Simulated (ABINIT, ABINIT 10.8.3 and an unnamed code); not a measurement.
# TlCl (Pm-3m): one GW calculation in two programs

Aim: repeat a many-body step on TlCl (Pm-3m) in a second program.

Method: PBE and many-body steps on it, plane waves, in ABINIT 10.8.3 and the unnamed code.

The database entry behind the starting cell differs from later determinations by our own check (0.1 to 0.3 % short, probably kX units), so it need not match the best structure at ambient conditions.

**1. The structure**

The structure is cubic, space group Pm-3m (No. 221). The conventional cell has a = 3.834 Å, b = 3.834 Å, c = 3.834 Å, α = 90.00°, β = 90.00°, γ = 90.00°. Tl has 8 Cl at 3.32 Å nearest. Nearest to Cl lie 8 Tl at 3.32 Å. Farther neighbours and most contacts between anions are not listed.

The cell and positions come from the Crystallography Open Database and are kept as given unless a step says otherwise. Spin-orbit coupling is left out unless a step names it.

**2. Empty states on the mesh, 4×4×4 mesh, 190 bands**

This step: ABINIT 10.8.3; DFT, PBE, plane waves, norm-conserving pseudopotentials.

The sums over transitions need many empty states on a uniform mesh; this step solves for them.

run.abi

```
acell 3*1.0 Angstrom
rprim 
  3.834000000000 0.000000000000 0.000000000000
  0.000000000000 3.834000000000 0.000000000000
  0.000000000000 0.000000000000 3.834000000000
ntypat 2
znucl 81 17
natom 2
typat 1 2
xred 
  0.000000000000 0.000000000000 0.000000000000
  0.500000000000 0.500000000000 0.500000000000
pp_dirpath "pseudos"
pseudos "Tl.upf, Cl.upf"
ecut 34
ngkpt 4 4 4
nshiftk 1
shiftk 0 0 0
kptopt 1
chksymbreak 0
irdden 1
istwfk *1
nband 190
prtvol 0
optdriver 6
gwr_task "HDIAGO"
paral_kgb 0
occopt 1
indata_prefix "in"
outdata_prefix "out"
tmpdata_prefix "tmp"
```

Run with:

```
> OMP_NUM_THREADS=1 mpirun -n 4 abinit run.abi > log
```

Numbers of over 12 decimals in the logs are rounded to 6 here.

What it wrote:

```text
.Version 10.8.3 of ABINIT. v10.8.2 released Aug 2026.

 Symmetries : space group Pm -3 m (#221); Bravais cP (primitive cubic)
[... echo of the input left out ...]
== DATASET  1 ==================================================================
-   mpi_nproc: 4, omp_nthreads: 1 (-1 if OMP is not activated)

--- !DatasetInfo
iteration_state: {dtset: 1, }
dimensions: {natom: 2, nkpt: 10, mband: 190, nsppol: 1, nspinor: 1, nspden: 1, mpw: 3695, }
cutoff_energies: {ecut:  34.0, pawecutdg:  -1.0, }
[...]
Direct band gap semiconductor
 Fundamental gap:     2.082 (eV)
   VBM:     4.127 (eV) at k: [ 5.0000E-01,  0.0000E+00,  0.0000E+00]
   CBM:     6.209 (eV) at k: [ 5.0000E-01,  0.0000E+00,  0.0000E+00]
 Direct gap:         2.082 (eV) at k: [ 5.0000E-01,  0.0000E+00,  0.0000E+00]

== END DATASET(S) ==============================================================
================================================================================

 -outvars: echo values of variables after computation  --------
           etotal      0.0000000000E+00
            nband         190
             nkpt          10
          spgroup         221
 [... the other variables as echoed above ...]

 Calculation completed.
```

Numbers from this step:

```
gap                                                           : 2.082 eV
k of the valence top                                          : 0.5, 0, 0
k of the conduction bottom                                    : 0.5, 0, 0
least direct gap                                              : 2.082 eV
k points computed                                             : 10
lowest point of the top converged band, above the valence top : 111.2298 eV
```

On this mesh the gap is 2.082 eV.

The density comes from a self-consistent run that is not shown.

**3. Screening, 4×4×4 mesh, 82 bands, screening to 141.5 eV**

The RPA dielectric matrix is built and inverted for each q.

This step: RPA screening on PBE, plane waves, norm-conserving pseudopotentials.

Changes to run.abi since step 2:

```diff
@@ -20,10 +20,11 @@
 chksymbreak 0
-irdden 1
 istwfk *1
-nband 190
-prtvol 0
-optdriver 6
-gwr_task "HDIAGO"
-paral_kgb 0
 occopt 1
+irdwfk 1
+optdriver 3
+nband 82
+ecuteps 5.2
+inclvkb 2
+awtr 1
+symchi 1
 indata_prefix "in"
```

What it wrote:

```text
.Version 10.8.3 of ABINIT. v10.8.2 released Aug 2026.

 Symmetries : space group Pm -3 m (#221); Bravais cP (primitive cubic)
[... echo of the input left out ...]
== DATASET  1 ==================================================================
-   mpi_nproc: 4, omp_nthreads: 1 (-1 if OMP is not activated)

--- !DatasetInfo
iteration_state: {dtset: 1, }
dimensions: {natom: 2, nkpt: 10, mband: 82, nsppol: 1, nspinor: 1, nspden: 1, mpw: 3695, }
cutoff_energies: {ecut:  34.0, pawecutdg:  -1.0, }
electrons: {nelect:   2.80000000E+01, charge:   0.00000000E+00, occopt:   1.00000000E+00, tsmear:   1.00000000E-02, }

 SCREENING: Calculation of the susceptibility and dielectric matrices

 Based on a program developped by R.W. Godby, V. Olevano, G. Onida, and L. Reining.
 Incorporated in ABINIT by V. Olevano, G.-M. Rignanese, and M. Torrent.
.Using double precision arithmetic ; gwpc =  8

[... cell and pseudopotentials left out ...]
--------------------------------------------------------------------------------

 ==== K-mesh for the wavefunctions ====
 Number of points in the irreducible wedge :    10
[... list of points left out ...]
 Together with 48 symmetry operations and time-reversal symmetry
 yields    64 points in the full Brillouin Zone.

 ==== Q-mesh for the screening function ====
 Number of points in the irreducible wedge :    10
[... list of points left out ...]
 Together with 48 symmetry operations and time-reversal symmetry
 yields    64 points in the full Brillouin Zone.

 setmesh: FFT mesh size selected  =    27x   27x   27
          total number of points  =        19683

 vcoul_init : cutoff-mode = AUXILIARY_FUNCTION
 q-points for optical limit:   1
     1)      0.000010    0.000020    0.000030

- screening: taking advantage of time-reversal symmetry
- Maximum band index for partially occupied states nbvw = 14
- Remaining bands to be divided among processors   nbcw = 68
- Number of bands treated by each node ~17

 Number of electrons calculated from density =   28.0000; Expected =   28.0000
 average of density, n =  0.073622
 r_s =    1.4801
 omega_plasma =   26.1733 [eV]

 calculating chi0 at frequencies [eV] :
  1    0.000000E+00    0.000000E+00
  2    0.000000E+00    2.617328E+01

--------------------------------------------------------------------------------
  q-point number  1        q = ( 0.000000, 0.000000, 0.000000) [r.l.u.]
--------------------------------------------------------------------------------
[... chi0 elements left out ...]
 For q-point:  0.000010 0.000020 0.000030
  dielectric constant =   5.5092
  dielectric constant without local fields =   6.4495

  Average fulfillment of the sum rule on Im[epsilon] for q-point    1 :     61.50  [%]
[... wings left out ...]
  q-point number  2        q = ( 0.250000, 0.000000, 0.000000) [r.l.u.]
--------------------------------------------------------------------------------
[... chi0 elements left out ...]
  Average fulfillment of the sum rule on Im[epsilon] for q-point    2 :     78.46  [%]

 [... 8 further q-points ...]
```

This step gave:

```yaml
eps_infinity_with_local_fields_on_this_mesh_along_the_program_s_q_direction: 5.509
the_same_without_local_fields: 6.449
plasma_frequency: 26.17 eV
plane_waves_in_the_screening_matrix: 203
```

Local fields lower ε∞ by 15 %. On a Γ-centred mesh this coarse the value itself is usually too large, while a short band sum pulls it down.

**4. ABINIT, norm-conserving, Godby-Needs plasmon pole**

The self-energy is evaluated for the states that the input lists, and the levels follow from it, in one-shot runs by the linearised quasiparticle equation.

This step: G0W0 on PBE, plane waves, norm-conserving pseudopotentials.

Changes to run.abi since step 3:

```diff
@@ -23,8 +23,17 @@
 irdwfk 1
-optdriver 3
+optdriver 4
 nband 82
+gwcalctyp 0
+ecutsigx 34
+symsigma 1
+nkptgw 2
+kptgw 
+  0.5000000000 0.0000000000 0.0000000000
+  0.0000000000 0.0000000000 0.0000000000
+bdgw 
+  12 17
+  12 16
 ecuteps 5.2
-inclvkb 2
-awtr 1
-symchi 1
+irdscr 1
+ppmodel 1
 indata_prefix "in"
```

What it wrote:

```text
.Version 10.8.3 of ABINIT. v10.8.2 released Aug 2026.

 Symmetries : space group Pm -3 m (#221); Bravais cP (primitive cubic)
[... echo of the input left out ...]
== DATASET  1 ==================================================================
-   mpi_nproc: 4, omp_nthreads: 1 (-1 if OMP is not activated)

--- !DatasetInfo
iteration_state: {dtset: 1, }
dimensions: {natom: 2, nkpt: 10, mband: 82, nsppol: 1, nspinor: 1, nspden: 1, mpw: 3695, }
cutoff_energies: {ecut:  34.0, pawecutdg:  -1.0, }
electrons: {nelect:   2.80000000E+01, charge:   0.00000000E+00, occopt:   1.00000000E+00, tsmear:   1.00000000E-02, }

 SIGMA: Calculation of the GW corrections

 Based on a program developped by R.W. Godby, V. Olevano, G. Onida, and L. Reining.
 Incorporated in ABINIT by V. Olevano, G.-M. Rignanese, and M. Torrent.
.Using double precision arithmetic ; gwpc =  8

[... cell and pseudopotentials left out ...]
--------------------------------------------------------------------------------

 ==== K-mesh for the wavefunctions ====
 Number of points in the irreducible wedge :    10
[... list of points left out ...]
 Together with 48 symmetry operations and time-reversal symmetry
 yields    64 points in the full Brillouin Zone.

 ==== Q-mesh for screening function ====
 Number of points in the irreducible wedge :    10
[... list of points left out ...]
 Together with 48 symmetry operations and time-reversal symmetry
 yields    64 points in the full Brillouin Zone.

 vcoul_init : cutoff-mode = AUXILIARY_FUNCTION
 q-points for optical limit:   1
     1)      0.000010    0.000020    0.000030
 setmesh: FFT mesh size selected  =    40x   40x   40
          total number of points  =        64000

 Number of electrons calculated from density =   28.0000; Expected =   28.0000
 average of density, n =  0.073622
 r_s =    1.4801
 omega_plasma =   26.1733 [eV]

 === KS Band Gaps ===
  >>>> For spin  1
   Minimum direct gap =   2.0816 [eV], located at k-point      :   0.5000  0.0000  0.0000
   Fundamental gap    =   2.0816 [eV], Top of valence bands at :   0.5000  0.0000  0.0000
                                       Bottom of conduction at :   0.5000  0.0000  0.0000
 SIGMA fundamental parameters:
 PLASMON POLE MODEL  1
 number of plane-waves for SigmaX                 3695
 number of plane-waves for SigmaC and W            203
 number of plane-waves for wavefunctions          3695
 number of bands                                    82
 number of independent spin polarizations            1
 number of spinorial components                      1
 number of k-points in IBZ                          10
 number of q-points in IBZ                          10
 number of symmetry operations                      48
 number of k-points in BZ                           64
 number of q-points in BZ                           64
 number of frequencies for dSigma/dE                 9
 frequency step for dSigma/dE [eV]                0.25
 number of omega for Sigma on real axis              0
 max omega for Sigma on real axis  [eV]           0.00
 zcut for avoiding poles [eV]                     0.10

 EPSILON^-1 parameters (SCR file):
 dimension of the eps^-1 matrix on file            203
 dimension of the eps^-1 matrix used               203
 number of plane-waves for wavefunctions          3695
 number of bands                                    82
 number of q-points in IBZ                          10
 number of frequencies                               2
 number of real frequencies                          1
 number of imag frequencies                          1

 matrix elements of self-energy operator (all in [eV])

 Perturbative Calculation

--- !SelfEnergy_ee
iteration_state: {dtset: 1, }
kpoint     : [   0.500,    0.000,    0.000, ]
spin       : 1
KS_gap     :    2.082
QP_gap     :    3.224
Delta_QP_KS:    1.142
data: !SigmaeeData |
     Band     E0 <VxcDFT>   SigX SigC(E0)      Z dSigC/dE  Sig(E)    E-E0       E
       12   3.031 -14.475 -18.756   3.091   0.779  -0.283 -15.402  -0.927   2.104
       13   3.031 -14.475 -18.756   3.091   0.779  -0.283 -15.402  -0.927   2.104
       14   4.127 -14.751 -17.532   1.825   0.798  -0.253 -15.514  -0.763   3.365
       15   6.209  -9.276  -5.793  -3.028   0.834  -0.200  -8.897   0.379   6.588
       16  10.684 -10.266  -5.606  -3.672   0.827  -0.210  -9.449   0.817  11.500
       17  10.684 -10.266  -5.606  -3.672   0.827  -0.210  -9.449   0.817  11.500

--- !SelfEnergy_ee
iteration_state: {dtset: 1, }
kpoint     : [   0.000,    0.000,    0.000, ]
spin       : 1
KS_gap     :    9.325
QP_gap     :   10.729
Delta_QP_KS:    1.403
data: !SigmaeeData |
     Band     E0 <VxcDFT>   SigX SigC(E0)      Z dSigC/dE  Sig(E)    E-E0       E
       12   2.600 -13.758 -18.142   3.126   0.779  -0.284 -14.737  -0.980   1.621
       13   2.600 -13.758 -18.142   3.126   0.779  -0.284 -14.737  -0.980   1.621
       14   2.600 -13.758 -18.142   3.126   0.779  -0.284 -14.737  -0.980   1.621
       15  11.926  -8.940  -4.482  -3.947   0.828  -0.207  -8.517   0.423  12.349
       16  11.926  -8.940  -4.482  -3.947   0.828  -0.207  -8.517   0.423  12.349

== END DATASET(S) ==============================================================
================================================================================

 -outvars: echo values of variables after computation  --------
           etotal      0.0000000000E+00
            nband          82
             nkpt          10
          spgroup         221
 [... the other variables as echoed above ...]

 Calculation completed.
```

This step gave:

| Quantity | Value |
| --- | --- |
| G0W0 gap on the points computed | 3.223 eV |
| starting gap on the mesh | 2.082 eV |
| k of the valence top | 0.5, 0, 0 |
| k of the conduction bottom | 0.5, 0, 0 |
| Z at the valence top | 0.798 |
| Z at the conduction bottom | 0.834 |
| least direct G0W0 gap on the computed points | 3.223 eV |

The gap on the mesh goes from 2.08 eV to 3.22 eV, a correction of +1.14 eV.

**5. The unnamed code, norm-conserving, Godby-Needs plasmon pole**

This step: unnamed code; G0W0 on PBE, plane waves, norm-conserving pseudopotentials.

G0W0 replaces the xc potential by the self-energy, built once from these orbitals. Only a window of levels is corrected, while the sums run over the empty bands that the input names.

input.yaml

```yaml
crystal:
  lattice:
    - [3.834, 0.0, 0.0]
    - [0.0, 3.834, 0.0]
    - [0.0, 0.0, 3.834]
  atoms:
    - { symbol: Tl, position: [0.0, 0.0, 0.0] }
    - { symbol: Cl, position: [0.5, 0.5, 0.5] }
kpoints:
  mp_grid: { grid: [4, 4, 4] }
hamiltonian:
  xc: pbe
  pseudopotentials: { kind: nc, accuracy: stringent }
scf:
  occupations: { method: fixed }
gw:
  n_empty_bands: 68
  ecut_chi: 141.5
  qp_bands: [v2, c2]
  qp_kpoints: [[0.5, 0.0, 0.0], [0.0, 0.0, 0.0]]
  screening: { model: godby_needs }
  pair_densities: pseudo
  plasmon_pole_fit_frequency: 26.1733
basis:
  ecutwfc: 925.19
```

Run with:

```
> dft run input.yaml --threads 4 --pin off --max-ram 7372MiB --backend cpu --events-out ev --progress --plain --runs-dir out
```

What it wrote:

```text
Warning: basis.ecutwfc = 925.19 eV is below the records' recommended 1230 eV, and the density's cutoff is lower with it unless basis.ecutrho_ratio is high enough to keep the records' density cutoff: compare with a run at a higher cutoff
Engine: dft, aarch64-unknown-linux-gnu
Pseudopotentials: kind: nc
Pseudopotential: Tl, nc, valence charge 21, recommended cutoff 1230 eV (normal), Tl.nc.paw (PseudoDojo's, or run here from an input of PseudoDojo's; its table is named by hamiltonian.pseudopotentials.accuracy)
Pseudopotential: Cl, nc, valence charge 7, recommended cutoff 789.130201 eV (normal), Cl.nc.paw (PseudoDojo's, or run here from an input of PseudoDojo's; its table is named by hamiltonian.pseudopotentials.accuracy)
Functional definition: PBE
  parameter kappa = 0.804
  parameter beta = 0.066725
  exchange = pbe_x(kappa = kappa, mu = beta*pi^2/3)
  correlation = pbe_c(beta = beta)
Crystal: 2 atoms, lattice volume = 56.358 Å³
Basis set: ecut = 925.19 eV, 3695 PW (Γ)
Bands: 18, of which v1, the nominal top of the filled ones, is band 14 counted from 1 (13 counted from 0)
Symmetry: 48 space group operations
Space group: Pm-3m (ITA 221), of the structure as read, at distance tolerance 3.8e-5 Å
k-points: 10 of 64
Non-local potential: Tl, projectors of the file, l = 0: 2, l = 1: 2, l = 2: 2, l = 3: 1
Non-local potential: Cl, projectors of the file, l = 0: 2, l = 1: 2, l = 2: 2
Initial density: superposition of atomic densities (chi_scale 0.1, normalization cell, long waves kept (reshape's long-wave potential 0.00 eV rms))
Initial wavefunctions: pseudopotential atomic-orbital guess
Functional: x = pbe(κ = 0.804, μ = 0.219515), c = pbe(β = 0.066725)
SCF iter   1: F=—  HF=-5648.173176 eV  |F-HF|=—  |Δ(HF+E_count)|=         —  Δρ=5.71e-2  dr2=3.02e0  ethr=3.10e-3  ⟨swp⟩=4.9  Hψ=754  notcnv=0  defer=15
preconditioner: auto → Resta (q_TF=auto, 2.428 Å⁻¹)  ε∞=3.4  [insulator: Δε(μ)=1.199 eV  Ē_g=14.175 eV  n_scr=18 (ndim 8)  ℏωp=22.1 eV  f_vac=0.000  ε∞_Penn≈3.4]
SCF iter   2: F=—  HF=-5647.195062 eV  |F-HF|=—  |Δ(HF+E_count)|=   9.78e-1  Δρ=1.54e-2  dr2=2.25e-1  ethr=3.10e-3  ⟨swp⟩=2.9  Hψ=399  notcnv=0  defer=16
SCF iter   3: F=—  HF=-5647.107586 eV  |F-HF|=—  |Δ(HF+E_count)|=   8.75e-2  Δρ=6.03e-3  dr2=2.21e-2  ethr=8.02e-4  ⟨swp⟩=2.7  Hψ=348  notcnv=0  defer=16
SCF iter   4: F=—  HF=-5647.101173 eV  |F-HF|=—  |Δ(HF+E_count)|=   6.41e-3  Δρ=1.14e-3  dr2=8.96e-4  ethr=7.90e-5  ⟨swp⟩=3.0  Hψ=307  notcnv=0  defer=15
SCF iter   5: F=—  HF=-5647.101354 eV  |F-HF|=—  |Δ(HF+E_count)|=   1.81e-4  Δρ=3.07e-4  dr2=3.83e-5  ethr=3.20e-6  ⟨swp⟩=2.0  Hψ=313  notcnv=0  defer=15
SCF iter   6: F=—  HF=-5647.101401 eV  |F-HF|=—  |Δ(HF+E_count)|=   4.73e-5  Δρ=8.41e-5  dr2=2.01e-6  ethr=1.37e-7  ⟨swp⟩=2.0  Hψ=321  notcnv=0  defer=16
SCF iter   7: F=-5647.101404 eV  HF=-5647.101404 eV  |F-HF|=3.21e-8  |Δ(HF+E_count)|=   3.14e-6  Δρ=1.01e-5  dr2=2.37e-8  ethr=3.57e-10  ⟨swp⟩=7.3  Hψ=1095  notcnv=0
SCF 1 converged in 7 iterations: F = -5647.101404 eV  dr2 = 2.37e-8
NSCF: frozen V_eff on 10 k-points
G₀W₀ screening: q 1/10
[... further progress lines ...]
SCF converged after 7 iterations
Free energy (F): -5647.101404 eV
Harris-Foulkes:  -5647.101404 eV  (|F-HF|=3.21e-8)
Internal energy: -5647.101404 eV  (E = F + TS)
E sigma→0 (E₀):  -5647.101404 eV
Fermi energy:    6.640238 eV
--- Per-component energies (eV) ---
  E_band       = -629.741952
  E_kinetic    = 1599.191538
  E_local      = -5174.847179  (includes V_loc(G=0)·N_el)
  E_nonlocal   = 438.425810
  E_hartree    = 1602.025966
  E_xc         = -1058.367197
  E_vxc        = -696.568233  (∫ρ·V_xc dr)
  E_ewald      = -3053.530343
  E_smearing   = -0.000000  (= −TS)
  E_closure    = -0.000000  (closes the sum)
  Σ components = -5647.101404   (vs F -5647.101404, Δ=0.00e0)
--- Band table (eV; the first three rows and the last of 10) ---
  k-point 0: bands = [... 10 lower, 2.0766, 5.1157, 5.1157, 5.1157, 14.4360, 14.4360, 14.4550, 14.4550]
  k-point 1: bands = [... 10 lower, 1.6119, 5.3231, 5.3231, 5.6217, 11.0752, 13.8163, 13.8163, 14.7980]
  k-point 2: bands = [... 10 lower, 1.1913, 5.5475, 5.5475, 6.6402, 8.7174, 13.1913, 13.1913, 15.3691]
  k-point 9: bands = [... 10 lower, 4.4749, 4.6252, 4.6252, 4.6252, 9.1746, 9.1746, 9.1746, 19.4764]
--- G₀W₀: ω_p = 26.1733 eV, 64 q-points, 68 empty bands' worth ---
  eigenvalues of the whole cell's RPA ε∞ on this k-mesh (on a slab, of 1 + 4πα/V) = 5.5226, 5.5226, 5.5226; static W/v taken at q = 0 is 0.181074
  GN-PPA: 775612/2979811 pairs with Re ω̃² < 0 across q-mesh
  bands read: the sum over 82 bands ends inside a degenerate multiplet in 6 slots, whose members it reads at an even weight; the widest, k=9: bands 82 to 84 (counted from 1) at 1/3 each
    ik  band        ε_KS         Σx   Σc(E_QP)       V_xc       Z   E_QP_lin       E_QP  E_QP is
     0    13      5.1157   -18.2010     3.4545   -13.7543  0.7781     4.1161     4.1235  root
     0    14      5.1157   -18.2010     3.4545   -13.7543  0.7781     4.1161     4.1235  root
     0    15     14.4360    -4.4834    -4.0629    -8.9404  0.8255    14.8327    14.8301  root
     0    16     14.4360    -4.4834    -4.0629    -8.9404  0.8255    14.8327    14.8301  root
     2    13      5.5475   -18.8154     3.4024   -14.4724  0.7783     4.6003     4.6070  root
     2    14      6.6402   -17.5955     2.0527   -14.7500  0.7957     5.8438     5.8474  root
     2    15      8.7174    -5.7961    -3.1269    -9.2783  0.8322     9.0732     9.0726  root
     2    16     13.1913    -5.6085    -3.8634   -10.2673  0.8240    13.9907    13.9867  root
```

It took 6.2 s on 4 threads; peak memory 0.5 GiB.

This step gave:

* G0W0 gap on the points computed: 3.225 eV
* starting gap on the mesh: 2.077 eV
* Z at the valence top: 0.7957
* Z at the conduction bottom: 0.8322
* k of the valence top: 0, 0, -0.5
* k of the conduction bottom: 0, 0, -0.5
* gap by the linearised equation: 3.229 eV

Against G0W0 in ABINIT (4×4×4 mesh, 82 bands, screening to 141.5 eV, Godby-Needs plasmon pole), the gap moves by +0.002 eV.

(Continued in part 2 of 2.)

[Paths, hosts, dates, memory and timing lines, banners, echoed tables and standing remarks are left out of the program output.]

[Logs are printed without paths, hosts, clocks, repeated set-up lines and the standing remarks that a program may print on its own settings, such as how far it seeks lower states.]

[Runs of the session that timed out or met a known fault of the program may be left out.]

[Hosts, paths, dates, database ids (printed as entryN), source tags and the programs' standing remarks are cut or masked in the printed files.]

[G0W0 gaps are taken among the corrected bands and points alone; a level outside them can change the order at an edge.]

[Where the unnamed code stands beside ABINIT at settings called matched, ABINIT's density can come from a denser mesh and the files from another edition; pairs whose starting gaps differed by over 0.03 eV were left out, so agreement reads better than it is.]
